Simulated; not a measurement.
# CrSe2: which magnetic order is lowest, part 2 of 2

Aim: find out whether CrSe2 carries moments, and which collinear order costs least.

Plane-wave spin-polarised DFT; first run at PBEsol with U = 3.5 eV on Cr d; each input names its own settings.

So far, largest site moment (μB): step 2 (run 1 (ferro +)) 2.96; step 3 (start 2: antiferro q=(0,1/2,1/2) +−) 2.90.

### Step 4. Order 3, typed as antiferro q=(0,1/2,0) +−

Level of this step: PBEsol with U = 3.5 eV on Cr d; plane-wave spin-polarised DFT, collinear, PAW, self-consistent single point; PAW set soft_1.

A self-consistent run from these starting moments shows which magnetic state they lead to.

To compare like with like, the orbital state of the lowest run so far is carried over.

The cell is doubled to 6 atoms to hold this order.

This run holds the same structure in another cell (c 6.766 → 5.773 Å, α 58.6 → 90.0°, β 105.1 → 90.0°).

File input.yaml:

```yaml
crystal:
  lattice:
    - [3.5280658036, 0.0, 0.0]
    - [-3.5280658036, 6.1107892242, 0.0]
    - [0.0, 0.0, 5.7730268628]
  atoms:
    - { symbol: Cr, position: [0.0, 0.0, 0.0], spin: 3.0 }
    - { symbol: Cr, position: [0.0, 0.5, 0.0], spin: -3.0 }
    - { symbol: Se, position: [0.66666667, 0.166666665, 0.75285101] }
    - { symbol: Se, position: [0.66666667, 0.666666665, 0.75285101] }
    - { symbol: Se, position: [0.33333333, 0.333333335, 0.24714899] }
    - { symbol: Se, position: [0.33333333, 0.833333335, 0.24714899] }
magnetization:
  spin_polarized: true
kpoints:
  mp_grid: { grid: [10, 5, 6] }
hamiltonian:
  xc: pbesol
  hubbard:
    occupation_matrices:
      a0_more:
        matrix:
          - [0.9655, 0.0, 0.0, 0.0, 0.0]
          - [0.0, 0.7187, 0.0, 0.0, -0.1626]
          - [0.0, 0.0, 0.7187, -0.1626, 0.0]
          - [0.0, 0.0, -0.1626, 0.8545, 0.0]
          - [0.0, -0.1626, 0.0, 0.0, 0.8545]
      a0_less:
        matrix:
          - [0.0695, 0.0, 0.0, 0.0, 0.0]
          - [0.0, 0.2132, 0.0, 0.0, 0.1005]
          - [0.0, 0.0, 0.2132, 0.1005, 0.0]
          - [0.0, 0.0, 0.1005, 0.1426, 0.0]
          - [0.0, 0.1005, 0.0, 0.0, 0.1426]
    sites:
      - { site: 0, l: d, u_eff: 3.5, starting_ns: [{ spin: up, occupation_matrix: a0_more }, { spin: down, occupation_matrix: a0_less }] }
      - { site: 1, l: d, u_eff: 3.5, starting_ns: [{ spin: up, occupation_matrix: a0_less }, { spin: down, occupation_matrix: a0_more }] }
    projectors: ortho-atomic
  pseudopotentials: { kind: paw, paw: { folder: soft_1 }, xc_functional: pbe }
scf:
  occupations: { method: fermi_dirac, width: 0.05 }
  lower_state_search: "off"
checkpoint:
  write: ground.run
  compress: false
  write_wavefunctions: false
  write_every: 100000
```

On the command line:

```
> dft run input.yaml --threads 4 --pin off --max-ram 8192MiB --backend cpu --events-out ev --progress --plain --runs-dir out
```

Numbers of over 12 decimals in the logs are rounded to 6 here.

The log of the run:

```text
[...]
Crystal: 6 atoms, lattice volume = 124.462 Å³
Basis set: ecut = 420 eV, 2457 PW (Γ)
Bands: 59, of which v1, the nominal top of the filled ones, is band 46 counted from 1 (45 counted from 0)
Symmetry: 4 space group operations
[...]
k-points: 96 of 300
[...]
Starting moments: Σ|m| = 6 μB on 2 of 6 sites
[...]
Free energy (F): -28392.784103 eV
[...]
Internal energy: -28392.755782 eV  (E = F + TS)
E sigma→0 (E₀):  -28392.769942 eV
Entropy (-TS):   -0.028320 eV (-4.720 meV/atom)
Fermi energy:    8.976918 eV
[...]
--- Specified on-site occupations, and those of the state reported ---
  electrons in the specified blocks: 9.7860 specified, 9.7713 found
[...]
Occupation matrices written to <dir>
[key lines of the parts left out:]
SCF converged after 14 iterations
Magnetization: 0.0000 μB (46.0000 up, 46.0000 down)
```

The job ended after 12 s (4 threads of Arm Neoverse V2, shared host; peak memory 1.2 GiB).

Site moment by atom:

```csv
atom,site moment (μB)
Cr1,2.90
Cr2,-2.90
Se3,-0.06
Se4,0.06
Se5,0.06
Se6,-0.06
```

The run ends antiferromagnetic, with moments up to 2.90 μB, 29.2 meV an atom above the first run in free energy.

### Step 5. Start 4: antiferro q=(0,0,1/2) +−

A self-consistent run from these starting moments shows which magnetic state they lead to.

To compare like with like, the orbital state of the lowest run so far is carried over.

The cell is doubled to 6 atoms to hold this order.

This run holds the same structure in another cell (b 7.056 → 3.528 Å, c 5.773 → 11.546 Å).

input.yaml, the sections that differ from step 4:

```yaml
crystal:
  lattice:
    - [3.5280658036, 0.0, 0.0]
    - [-1.7640329018, 3.0553946121, 0.0]
    - [0.0, 0.0, 11.5460537256]
  atoms:
    - { symbol: Cr, position: [0.0, 0.0, 0.0], spin: 3.0 }
    - { symbol: Cr, position: [0.0, 0.0, 0.5], spin: -3.0 }
    - { symbol: Se, position: [0.66666667, 0.33333333, 0.376425505] }
    - { symbol: Se, position: [0.66666667, 0.33333333, 0.876425505] }
    - { symbol: Se, position: [0.33333333, 0.66666667, 0.123574495] }
    - { symbol: Se, position: [0.33333333, 0.66666667, 0.623574495] }
kpoints:
  mp_grid: { grid: [10, 10, 3] }
# magnetization, hamiltonian, scf, checkpoint: as in step 4
```

The log of the run:

```text
[...]
Crystal: 6 atoms, lattice volume = 124.462 Å³
Basis set: ecut = 420 eV, 2409 PW (Γ)
Bands: 59, of which v1, the nominal top of the filled ones, is band 46 counted from 1 (45 counted from 0)
Symmetry: 12 space group operations
[...]
k-points: 36 of 300
[...]
Starting moments: Σ|m| = 6 μB on 2 of 6 sites
[...]
Free energy (F): -28392.940849 eV
[...]
Internal energy: -28392.912209 eV  (E = F + TS)
E sigma→0 (E₀):  -28392.926529 eV
Entropy (-TS):   -0.028640 eV (-4.773 meV/atom)
Fermi energy:    8.975683 eV
[...]
--- Specified on-site occupations, and those of the state reported ---
  electrons in the specified blocks: 9.7860 specified, 9.7766 found
[...]
Occupation matrices written to <dir>
[key lines of the parts left out:]
SCF converged after 15 iterations
Magnetization: 0.0000 μB (46.0000 up, 46.0000 down)
```

The job ended after 4.8 s (4 threads; peak memory 0.73 GiB; 18 s of CPU time).

The run ends antiferromagnetic, with moments up to 3.00 μB, 3.05 meV an atom above the first run in free energy.

### Step 6. Energies of the orders

Lowest of the starts tried; no proof of the ground state. Ranking, by row:

```csv
typed order,final state,order kept,energy over the lowest (meV an atom),energy (meV a magnetic atom),largest moment (μB),net moment (μB a cell),atoms
ferro +,ferromagnetic,yes,0,0,2.965,2.536,3
"antiferro q=(0,0,1/2) +-",antiferromagnetic,yes,3.047,9.14,2.998,0,6
"antiferro q=(0,1/2,0) +-",antiferromagnetic,yes,29.17,87.51,2.904,0,6
"antiferro q=(0,1/2,1/2) +-",antiferromagnetic,yes,29.87,89.61,2.899,0,6
```

### Step 7. Check by the couplings

Couplings from a run on the lowest state (constrained moments), for some of the shells:

```
 pair  distance (Å)  mean J (meV)  range within the shell (meV)
Cr–Cr          3.53          8.75                             0
Cr–Cr          5.77          2.06                             0
Cr–Cr          6.11          2.41                             0
Cr–Cr          6.77         0.562                             0
Cr–Cr          7.06         0.466                             0
Cr–Cr          8.41        -0.678                          0.67
Cr–Cr          9.12       0.00469                             0
Cr–Cr          9.33        -0.410                             0
```

With E = −Σ J e·e over ordered pairs, summed pair by pair out to 10.98 Å, the orders cost (meV a magnetic atom):

```csv
typed order,self-consistent,from the couplings
ferro +,0.0,0.0
"antiferro q=(0,0,1/2) +-",9.1,5.4
"antiferro q=(0,1/2,0) +-",87.5,81.0
"antiferro q=(0,1/2,1/2) +-",89.6,90.3
```

### Step 8. Outcome

| Item | Value |
| --- | --- |
| lowest state found | ferromagnetic (typed ferro +) |
| largest site moment in that state | 2.96 μB |
| net moment a cell in that state | 2.54 μB |
| next state | antiferromagnetic, 9.14 meV a magnetic atom higher |

In words: Of the runs that finished, the ferromagnetic state from the start «ferro +» lies lowest, with moments up to 2.96 μB, 9.1 meV a magnetic atom below the next, an antiferromagnetic state. The moments on Cr change by no more than 4 % between the orders, so they keep their size. The couplings rank the orders as the self-consistent runs do; the largest miss is 6.52 meV, on an order at 87.5 meV.

Caveats: The k meshes of the cells are not all equivalent, which blurs small differences. Only free energies at a smearing of 0.05 eV are compared; with states at the Fermi level the differences shift at zero width. Only the starts of this study were tried; further patterns, canted and longer-period orders are not in the ranking. The cell is a computed entry of a database, at its computed volume; whether it is the phase that this substance takes at low temperature was not checked, so the results belong to this structure alone. This state has no gap, for one spin at least. Whether the real crystal is a metal was not checked: correlation or a distortion that this level or cell lacks can open a gap in such compounds, and a U can create order in a metal.

[Logs and program files are shortened in this print: banners, set-up blocks, solver, clock and traceback lines can be left out without a mark of their own.]

[Logs are printed without paths, hosts, clocks, repeated set-up lines and the standing remarks that a program may print on its own settings, such as how far it seeks lower states.]

[Hosts, paths, dates, database ids (printed as entryN), source tags and the programs' standing remarks are cut or masked in the printed files.]

[Where a cell is said to come from a database of computed structures, the database is the Materials Project.]
